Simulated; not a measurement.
# Optical spectrum of RbBr, level by level

How far do the settings move the optical read-outs of RbBr? The cell comes from an older database entry, whose edges can differ from later determinations, mostly by under a per cent.

Main program and level: unnamed code; DFT, PBE, plane-wave PAW, default files, scalar-relativistic, independent-particle optical response without local fields.

The database entry behind the starting cell differs from later determinations by our own check (about 0.5 % short), so it need not match the best structure at ambient conditions.

## 1. The structure

Symmetry: Fm-3m, No. 225, cubic system. Conventional cell: a = 6.854 Å, b = 6.854 Å, c = 6.854 Å, α = 90.00°, β = 90.00°, γ = 90.00°. Nearest to Rb lie 6 Br at 3.43 Å. Nearest to Br lie 6 Rb at 3.43 Å. Farther neighbours and most contacts between anions are not listed.

## 2. Spectrum

The spectrum is a sum over vertical transitions between filled and empty bands at the fixed density, so many empty bands are needed.

Contents of input.yaml:

```yaml
crystal:
  lattice:
    - [0.0, 3.427, 3.427]
    - [3.427, 0.0, 3.427]
    - [3.427, 3.427, 0.0]
  atoms:
    - { symbol: Rb, position: [0.0, 0.0, 0.0] }
    - { symbol: Br, position: [0.5, 0.5, 0.5] }
kpoints:
  mp_grid: { grid: [6, 6, 6] }
scf:
  occupations: { method: fixed }
hamiltonian:
  xc: pbe
  pseudopotentials: { kind: paw }
output:
  optics:
    e_range: [0, 20]
    de: 0.05
    sigma: 0.1
    nscf_kmesh: { grid: [8, 8, 8] }
    bands: auto
```

Command:

```sh
$ dft run input.yaml --threads 2 --pin off --max-ram 5120MiB --backend cpu --events-out ev --progress --plain --runs-dir out
```

Numbers of over 12 decimals in the logs are rounded to 6 here.

The log of the run:

```text
[...]
Crystal: 2 atoms, lattice volume = 80.496 Å³
Basis set: ecut = 420 eV, 1591 PW (Γ)
Bands: 12, of which v1, the nominal top of the filled ones, is band 8 counted from 1 (7 counted from 0)
[...]
Space group: Fm-3m (ITA 225), of the structure as read, at distance tolerance 4.3e-5 Å
k-points: 16 of 216
[...]
preconditioner: auto → none  [insulator: Δε(μ)=4.357 eV  Ē_g=13.347 eV  n_scr=14 (ndim 8)  ℏωp=15.5 eV  f_vac=0.082  ε∞_Penn≈2.3]
[...]
SCF 1 converged in 7 iterations: F = -6054.053396 eV  dr2 = 6.75e-13
[...]
SCF converged after 7 iterations
Free energy (F): -6054.053396 eV
[...]
Fermi energy:    1.219748 eV
[...]
(head of the table of spectra)
# eps_inf(xx yy zz) = 2.818810 2.818810 2.818810
# eps_inf_bands = all
# eps_inf_summed_bands(xx yy zz) = 2.814084 2.814084 2.814084
# eps_inf_completed(xx yy zz) = 2.818810 2.818810 2.818810
# k_sum = mesh_cells
# eps2_relative_error = 0.0008
# eps_inf_relative_error = 0.0038
# f_sum_n_eff(xx yy zz) = 15.043698 15.043698 15.043698 of n_electrons = 16.000000
# f_sum_n_eff_momentum_only(xx yy zz) = 15.501228 15.501228 15.501228
# n_bands = 46
# n_bands_set_by = photon_energy
# valid_up_to_ev = 30.736535
# evaluated_top_ev = 60.100000
# all_electron_strengths = true
# band_completion = completed
# lanczos_steps = 6
# wanted_up_to_ev = 22.000000
# change_inside_cells = 0.0000 (estimated)
```

The job ended after 14 s (2 threads of Arm Neoverse V2, shared host; peak memory 0.63 GiB; 28 s of CPU time).

This step gave:

* electronic dielectric constant ε∞, mean over x, y and z (by symmetry where fewer were run): 2.819
* absorption onset, first axis (α over 10⁴ cm⁻¹, or the direct gap if that lies higher): 4.365 eV
* main peak of Im epsilon, first axis: 7.194 eV
* least direct gap on the mesh: 4.365 eV
* bands summed: 46
* spectra valid up to: 30.74 eV
* program's estimate of the k-sum error in Im epsilon: 0.08 %
* electrons in the f-sum: 15.04

The Im ε, any direction has structure finer than the step of the table below, so its rows give means over 0.5 eV, whole bins alone (the curve runs from 0 to 20 eV). Peaks (eV: height): 7.20: 5.18, 9.20: 4.92, 14.45: 2.67, 17.60: 2.73, 19.55: 2.55.

Im ε, any direction against photon energy; means over each step:

photon energy (eV), Im ε, any direction and a bar:
```
      4.0       0.00 
      4.5       0.26 ##
      5.0       0.61 ####
      5.5       0.85 ######
      6.0       1.80 #############
      6.5       2.78 ###################
      7.0       4.14 #############################
      7.5       3.01 #####################
      8.0       1.72 ############
      8.5       2.23 ################
      9.0       4.28 ##############################
      9.5       3.88 ###########################
     10.0       2.58 ##################
     10.5       1.37 ##########
     11.0       0.79 ######
     11.5       0.90 ######
     12.0       0.88 ######
     12.5       0.97 #######
     13.0       0.60 ####
     13.5       0.42 ###
     14.0       1.38 ##########
     14.5       2.44 #################
     15.0       1.89 #############
     15.5       1.83 #############
     16.0       1.25 #########
     16.5       0.74 #####
     17.0       1.52 ###########
     17.5       2.48 #################
     18.0       2.08 ###############
     18.5       1.27 #########
     19.0       1.02 #######
     19.5       1.86 #############
```

## 3. Norm-conserving files

Norm-conserving potentials need a higher cutoff and treat the core region otherwise than PAW, so they check the potentials.

This step: DFT, PBE, plane waves, norm-conserving files, scalar-relativistic, independent-particle optical response without local fields.

Edit input.yaml of step 2 so:

```diff
@@ -14,3 +14,3 @@
   xc: pbe
-  pseudopotentials: { kind: paw }
+  pseudopotentials: { kind: nc }
 output:
```

The log of the run:

```text
[...]
Crystal: 2 atoms, lattice volume = 80.496 Å³
Basis set: ecut = 630 eV, 2891 PW (Γ)
Bands: 12, of which v1, the nominal top of the filled ones, is band 8 counted from 1 (7 counted from 0)
[...]
k-points: 16 of 216
[...]
SCF 1 converged in 7 iterations: F = -1271.060505 eV  dr2 = 2.90e-8
[...]
SCF converged after 7 iterations
Free energy (F): -1271.060505 eV
[...]
Fermi energy:    1.268397 eV
[...]
(head of the table of spectra)
# eps_inf(xx yy zz) = 2.831265 2.831265 2.831265
# eps_inf_bands = all
# eps_inf_summed_bands(xx yy zz) = 2.826603 2.826603 2.826603
# eps_inf_completed(xx yy zz) = 2.831265 2.831265 2.831265
# k_sum = mesh_cells
# eps2_relative_error = 0.0009
# eps_inf_relative_error = 0.0038
# f_sum_n_eff(xx yy zz) = 15.265428 15.265428 15.265428 of n_electrons = 16.000000
# f_sum_n_eff_momentum_only(xx yy zz) = 14.767185 14.767185 14.767185
# n_bands = 46
# n_bands_set_by = photon_energy
# valid_up_to_ev = 30.687775
# evaluated_top_ev = 60.000000
# band_completion = completed
# lanczos_steps = 7
# wanted_up_to_ev = 22.000000
# change_inside_cells = 0.0000 (estimated)
```

It took 14 s on 2 threads; peak memory 0.63 GiB.

Read-outs, printed or worked out from the files:

* electronic dielectric constant ε∞, mean over x, y and z (by symmetry where fewer were run): 2.831
* absorption onset, first axis (α over 10⁴ cm⁻¹, or the direct gap if that lies higher): 4.364 eV
* least direct gap on the mesh: 4.364 eV
* spectra valid up to: 30.69 eV
* program's estimate of the k-sum error in Im epsilon: 0.09 %
* electrons in the f-sum: 15.27

The Im ε has structure finer than the step of the table below, so its rows give means over 1 eV, whole bins alone (the curve runs from 0 to 20 eV). Peaks (eV: height): base run 7.2: 5.18, 9.2: 4.92, 14.4: 2.67, 17.6: 2.73, 19.6: 2.55; norm-conserving files 7.2: 5.18, 9.2: 4.94, 14.4: 2.70, 17.6: 2.77, 19.6: 2.59.

The runs together. The Im ε by photon energy; means over each step:

| photon energy (eV) | base run | norm-conserving files |
| --- | --- | --- |
| 3 | 0 | 0 |
| 4 | 0.0300 | 0.0300 |
| 5 | 0.602 | 0.601 |
| 6 | 1.77 | 1.77 |
| 7 | 3.69 | 3.69 |
| 8 | 1.91 | 1.92 |
| 9 | 3.90 | 3.92 |
| 10 | 2.56 | 2.58 |
| 11 | 0.898 | 0.907 |
| 12 | 0.925 | 0.936 |
| 13 | 0.644 | 0.652 |
| 14 | 1.42 | 1.44 |
| 15 | 2.04 | 2.06 |
| 16 | 1.22 | 1.24 |
| 17 | 1.53 | 1.54 |
| 18 | 2.07 | 2.11 |
| 19 | 1.18 | 1.20 |

ε∞ goes from 2.82 to 2.83, the least direct gap stays at 4.36 eV, the onset stays at 4.36 eV and the main peak stays at 7.19 eV, at about the same cost.

## 4. All-electron LAPW

An all-electron basis checks the pseudopotential approximation; it sums at mesh points, without interpolation.

This step: DFT, PBE, all-electron LAPW, scalar-relativistic, independent-particle optical response without local fields.

input.yaml, the sections that differ from step 3:

```yaml
hamiltonian:
  xc: pbe
  pseudopotentials: { kind: all_electron, lapw: {} }
output:
  optics:
    e_range: [0, 20]
    de: 0.05
    sigma: 0.1
    nscf_kmesh: { grid: [10, 10, 10] }
    bands: { spectra_wanted_up_to: 20 }
# crystal, kpoints, scf: as in step 3
```

The log of the run:

```text
[...]
Crystal: 2 atoms, lattice volume = 80.496 Å³
Basis set: ecut = 139.470152 eV, 307 PW (Γ), exchange–correlation at level 2
Bands: 30, of which v1, the nominal top of the filled ones, is band 25 counted from 1 (24 counted from 0)
[...]
k-points: 16 of 216
[...]
SCF 1 converged in 9 iterations: F = -152051.290525 eV  dr2 = 1.84e-12
[...]
SCF converged after 9 iterations
Free energy (F): -152051.290525 eV
[...]
Fermi energy:    2.681385 eV
[...]
(head of the table of spectra)
# eps_inf(xx yy zz) = 2.816481 2.816481 2.816481
# eps_inf_bands = summed_not_served
# eps_inf_summed_bands(xx yy zz) = 2.816481 2.816481 2.816481
# eps_inf_relative_error = 0.0022
# f_sum_n_eff(xx yy zz) = 16.465523 16.465523 16.465523 of n_electrons = 50.000000
# n_bands = 71
# n_bands_set_by = photon_energy
# valid_up_to_ev = 34.897432
# evaluated_top_ev = 268.750000
```

Elapsed: 25 s, on 2 threads; peak memory 0.34 GiB.

This step gave:

| Property | Result |
| --- | --- |
| electronic dielectric constant ε∞, mean over x, y and z (by symmetry where fewer were run) | 2.816 |
| least direct gap on the mesh | 4.365 eV |
| bands summed | 71 |
| spectra valid up to | 34.90 eV |
| electrons in the f-sum | 16.47 |

The sum runs over mesh points 0.16 Å⁻¹ apart with no interpolation, so peaks are partly noise of the mesh and static values carry its error.

The Im ε has structure finer than the step of the table below, so its rows give means over 0.5 eV, whole bins alone (the curve runs from 0 to 20 eV). Peaks (eV: height): base run 7.20: 5.18, 9.20: 4.92, 14.45: 2.67, 17.60: 2.73, 19.55: 2.55; all-electron LAPW 6.50: 4.50, 7.05: 5.47, 9.20: 5.06, 9.50: 4.79, 14.35: 2.70, 17.60: 2.98, 19.55: 2.71.

The runs together. The Im ε by photon energy; means over each step:

| photon energy (eV) | base run | all-electron LAPW |
| --- | --- | --- |
| 3.5 | 0 | 0 |
| 4.0 | 4.5e-4 | 0.00212 |
| 4.5 | 0.257 | 0.318 |
| 5.0 | 0.614 | 0.588 |
| 5.5 | 0.853 | 0.754 |
| 6.0 | 1.80 | 1.86 |
| 6.5 | 2.78 | 2.85 |
| 7.0 | 4.14 | 4.00 |
| 7.5 | 3.01 | 3.05 |
| 8.0 | 1.72 | 1.77 |
| 8.5 | 2.23 | 2.17 |
| 9.0 | 4.28 | 4.28 |
| 9.5 | 3.88 | 3.91 |
| 10.0 | 2.58 | 2.62 |
| 10.5 | 1.37 | 1.32 |
| 11.0 | 0.792 | 0.789 |
| 11.5 | 0.895 | 0.867 |
| 12.0 | 0.879 | 0.930 |
| 12.5 | 0.970 | 0.977 |
| 13.0 | 0.598 | 0.595 |
| 13.5 | 0.424 | 0.388 |
| 14.0 | 1.38 | 1.36 |
| 14.5 | 2.44 | 2.42 |
| 15.0 | 1.89 | 1.93 |
| 15.5 | 1.83 | 1.85 |
| 16.0 | 1.25 | 1.22 |
| 16.5 | 0.736 | 0.728 |
| 17.0 | 1.52 | 1.54 |
| 17.5 | 2.48 | 2.52 |
| 18.0 | 2.08 | 2.00 |
| 18.5 | 1.27 | 1.31 |
| 19.0 | 1.02 | 1.00 |
| 19.5 | 1.86 | 1.87 |

ε∞ stays at 2.82 and the least direct gap hardly moves (4.365 to 4.365 eV), at 1.7 times the base run's time. This run lacks the estimate for the higher bands; the summed bands alone gave 2.81 in the other. Part of this change is the error of a sum at mesh points without interpolation, not the method.

## 5. Settings drawn wide

The geometry of step 2 again, with the occupations, the smearing width and the density grid changed.

A run with unusual but legal settings.

This step: DFT, PBE, plane-wave PAW, default files, scalar-relativistic, independent-particle optical response without local fields.

input.yaml, the sections that differ from step 4:

```yaml
scf:
  occupations: { method: gaussian, width: 0.15 }
hamiltonian:
  xc: pbe
  pseudopotentials: { kind: paw }
output:
  optics:
    e_range: [0, 20]
    de: 0.05
    sigma: 0.1
    nscf_kmesh: { grid: [8, 8, 8] }
    bands: auto
basis:
  ecutrho_ratio: 6
# crystal, kpoints: as in step 4
```

The log of the run:

```text
[...]
Crystal: 2 atoms, lattice volume = 80.496 Å³
Basis set: ecut = 420 eV, 1591 PW (Γ)
Bands: 12, of which v1, the nominal top of the filled ones, is band 8 counted from 1 (7 counted from 0)
[...]
k-points: 16 of 216
[...]
SCF 1 converged in 10 iterations: F = -6054.053350 eV  dr2 = 1.50e-14
[...]
SCF converged after 10 iterations
Free energy (F): -6054.053350 eV
[...]
Fermi energy:    3.404942 eV
[...]
(head of the table of spectra)
# eps_inf(xx yy zz) = 2.818797 2.818797 2.818797
# eps_inf_bands = all
# eps_inf_summed_bands(xx yy zz) = 2.814070 2.814070 2.814070
# eps_inf_completed(xx yy zz) = 2.818797 2.818797 2.818797
# k_sum = mesh_cells
# eps2_relative_error = 0.0008
# eps_inf_relative_error = 0.0038
# f_sum_n_eff(xx yy zz) = 15.043700 15.043700 15.043700 of n_electrons = 16.000000
# f_sum_n_eff_momentum_only(xx yy zz) = 15.501231 15.501231 15.501231
# n_bands = 46
# n_bands_set_by = photon_energy
# valid_up_to_ev = 30.736629
# evaluated_top_ev = 60.100000
# all_electron_strengths = true
# band_completion = completed
# lanczos_steps = 6
# wanted_up_to_ev = 22.000000
# change_inside_cells = 0.0000 (estimated)
```

Elapsed: 15 s, on 2 threads; peak memory 0.64 GiB; 29 s of CPU time.

Numbers from this step:

```
electronic dielectric constant ε∞, mean over x, y and z (by symmetry where fewer were run) : 2.819
absorption onset, first axis (α over 10⁴ cm⁻¹, or the direct gap if that lies higher)      : 4.365 eV
bands summed                                                                               : 46
spectra valid up to                                                                        : 30.74 eV
program's estimate of the k-sum error in Im epsilon                                        : 0.08 %
electrons in the f-sum                                                                     : 15.04
```

The Im ε has structure finer than the step of the table below, so its rows give means over 1 eV, whole bins alone (the curve runs from 0 to 20 eV). Peaks (eV: height): base run 7.2: 5.18, 9.2: 4.92, 14.4: 2.67, 17.6: 2.73, 19.6: 2.55; settings drawn wide 7.2: 5.18, 9.2: 4.92, 14.4: 2.67, 17.6: 2.73, 19.6: 2.55.

The runs together. Table of Im ε by photon energy; means over each step:

| photon energy (eV) | base run | settings drawn wide |
| --- | --- | --- |
| 3 | 0 | 0 |
| 4 | 0.0300 | 0.0299 |
| 5 | 0.602 | 0.602 |
| 6 | 1.77 | 1.77 |
| 7 | 3.69 | 3.69 |
| 8 | 1.91 | 1.91 |
| 9 | 3.90 | 3.90 |
| 10 | 2.56 | 2.56 |
| 11 | 0.898 | 0.898 |
| 12 | 0.925 | 0.925 |
| 13 | 0.644 | 0.644 |
| 14 | 1.42 | 1.42 |
| 15 | 2.04 | 2.04 |
| 16 | 1.22 | 1.22 |
| 17 | 1.53 | 1.53 |
| 18 | 2.07 | 2.07 |
| 19 | 1.18 | 1.18 |

ε∞ stays at 2.82, the least direct gap stays at 4.36 eV, the onset stays at 4.36 eV and the main peak stays at 7.19 eV, at about the same cost.

## 6. Settings drawn wide

input.yaml, the sections that differ from step 5:

```yaml
kpoints:
  mp_grid: { grid: [6, 6, 6], shift: [0.5, 0.5, 0.5] }
scf:
  occupations: { method: fixed }
# crystal, hamiltonian, output: as in step 5
# basis: removed
```

The log of the run:

```text
[...]
Crystal: 2 atoms, lattice volume = 80.496 Å³
Basis set: ecut = 420 eV, 1591 PW (Γ)
Bands: 12, of which v1, the nominal top of the filled ones, is band 8 counted from 1 (7 counted from 0)
[...]
k-points: 28 of 216
[...]
SCF 1 converged in 6 iterations: F = -6054.053398 eV  dr2 = 1.87e-12
[...]
SCF converged after 6 iterations
Free energy (F): -6054.053398 eV
[...]
Fermi energy:    1.194001 eV
[...]
(head of the table of spectra)
# eps_inf(xx yy zz) = 2.818808 2.818808 2.818808
# eps_inf_bands = all
# eps_inf_summed_bands(xx yy zz) = 2.814082 2.814082 2.814082
# eps_inf_completed(xx yy zz) = 2.818808 2.818808 2.818808
# k_sum = mesh_cells
# eps2_relative_error = 0.0008
# eps_inf_relative_error = 0.0038
# f_sum_n_eff(xx yy zz) = 15.043693 15.043693 15.043693 of n_electrons = 16.000000
# f_sum_n_eff_momentum_only(xx yy zz) = 15.501209 15.501209 15.501209
# n_bands = 46
# n_bands_set_by = photon_energy
# valid_up_to_ev = 30.736509
# evaluated_top_ev = 60.100000
# all_electron_strengths = true
# band_completion = completed
# lanczos_steps = 6
# wanted_up_to_ev = 22.000000
# change_inside_cells = 0.0000 (estimated)
```

Run time: 34 s. Hardware: 2 threads; peak memory 0.82 GiB; 68 s of CPU time.

The Im ε has structure finer than the step of the table below, so its rows give means over 0.5 eV, whole bins alone (the curve runs from 0 to 20 eV). Peaks (eV: height): base run 7.20: 5.18, 9.20: 4.92, 14.45: 2.67, 17.60: 2.73, 19.55: 2.55; settings drawn wide 7.20: 5.18, 9.20: 4.92, 14.45: 2.67, 17.60: 2.73, 19.55: 2.55.

The runs together. Table of Im ε by photon energy; means over each step:

| photon energy (eV) | base run | settings drawn wide |
| --- | --- | --- |
| 4.0 | 4.5e-4 | 4.5e-4 |
| 4.5 | 0.257 | 0.257 |
| 5.0 | 0.614 | 0.614 |
| 5.5 | 0.853 | 0.853 |
| 6.0 | 1.80 | 1.80 |
| 6.5 | 2.78 | 2.78 |
| 7.0 | 4.14 | 4.14 |
| 7.5 | 3.01 | 3.01 |
| 8.0 | 1.72 | 1.72 |
| 8.5 | 2.23 | 2.23 |
| 9.0 | 4.28 | 4.28 |
| 9.5 | 3.88 | 3.88 |
| 10.0 | 2.58 | 2.58 |
| 10.5 | 1.37 | 1.37 |
| 11.0 | 0.792 | 0.792 |
| 11.5 | 0.895 | 0.895 |
| 12.0 | 0.879 | 0.879 |
| 12.5 | 0.970 | 0.970 |
| 13.0 | 0.598 | 0.598 |
| 13.5 | 0.424 | 0.424 |
| 14.0 | 1.38 | 1.38 |
| 14.5 | 2.44 | 2.44 |
| 15.0 | 1.89 | 1.89 |
| 15.5 | 1.83 | 1.83 |
| 16.0 | 1.25 | 1.25 |
| 16.5 | 0.736 | 0.736 |
| 17.0 | 1.52 | 1.52 |
| 17.5 | 2.48 | 2.48 |
| 18.0 | 2.08 | 2.08 |
| 18.5 | 1.27 | 1.27 |
| 19.0 | 1.02 | 1.02 |
| 19.5 | 1.86 | 1.86 |

ε∞ stays at 2.82, the least direct gap stays at 4.36 eV, the onset stays at 4.36 eV and the main peak stays at 7.19 eV, at 2.4 times the base run's time.

## 7. The ladder

Times are for 2 threads of Arm Neoverse V2, shared host. Results by setting:

| no. | run | electronic dielectric constant ε∞, mean over x, y and z (by symmetry where fewer were run) | least direct gap on the mesh (eV) | time | memory (GiB) |
| --- | --- | --- | --- | --- | --- |
| 1 | spectrum | 2.819 | 4.365 | 14 s | 0.63 |
| 2 | norm-conserving files | 2.831 | 4.364 | 14 s | 0.63 |
| 3 | all-electron LAPW (k not converged) | 2.816 | 4.365 | 25 s | 0.34 |
| 4 | settings drawn wide | 2.819 | 4.365 | 15 s | 0.64 |
| 5 | settings drawn wide | 2.819 | 4.365 | 34 s | 0.82 |

## 8. Results

```json
{
 "electronic dielectric constant ε∞, mean over x, y and z (by symmetry where fewer were run) (independent particles)": "2.82",
 "absorption onset, first axis (α over 10⁴ cm⁻¹, or the direct gap if that lies higher)": "4.36 eV",
 "main peak of Im epsilon, first axis": "7.19 eV"
}
```

What this shows: ε∞ changes by under 1 % in “norm-conserving files”, “all-electron LAPW”, “settings drawn wide” and “settings drawn wide”. Absorption passes 10⁴ cm⁻¹ from the direct gap on, 4.36 eV, in the ultraviolet, so the visible is passed. Excitons and phonon-assisted transitions are missing, and so are local fields; PBE gaps are as a rule too small, which pulls the onset down and ε∞ up. In the base run ε includes the program's bounded estimate of what the bands above those summed add.

[Logs are printed without paths, hosts, clocks, repeated set-up lines and the standing remarks that a program may print on its own settings, such as how far it seeks lower states.]

[Hosts, paths, dates, database ids (printed as entryN), source tags and the programs' standing remarks are cut or masked in the printed files.]
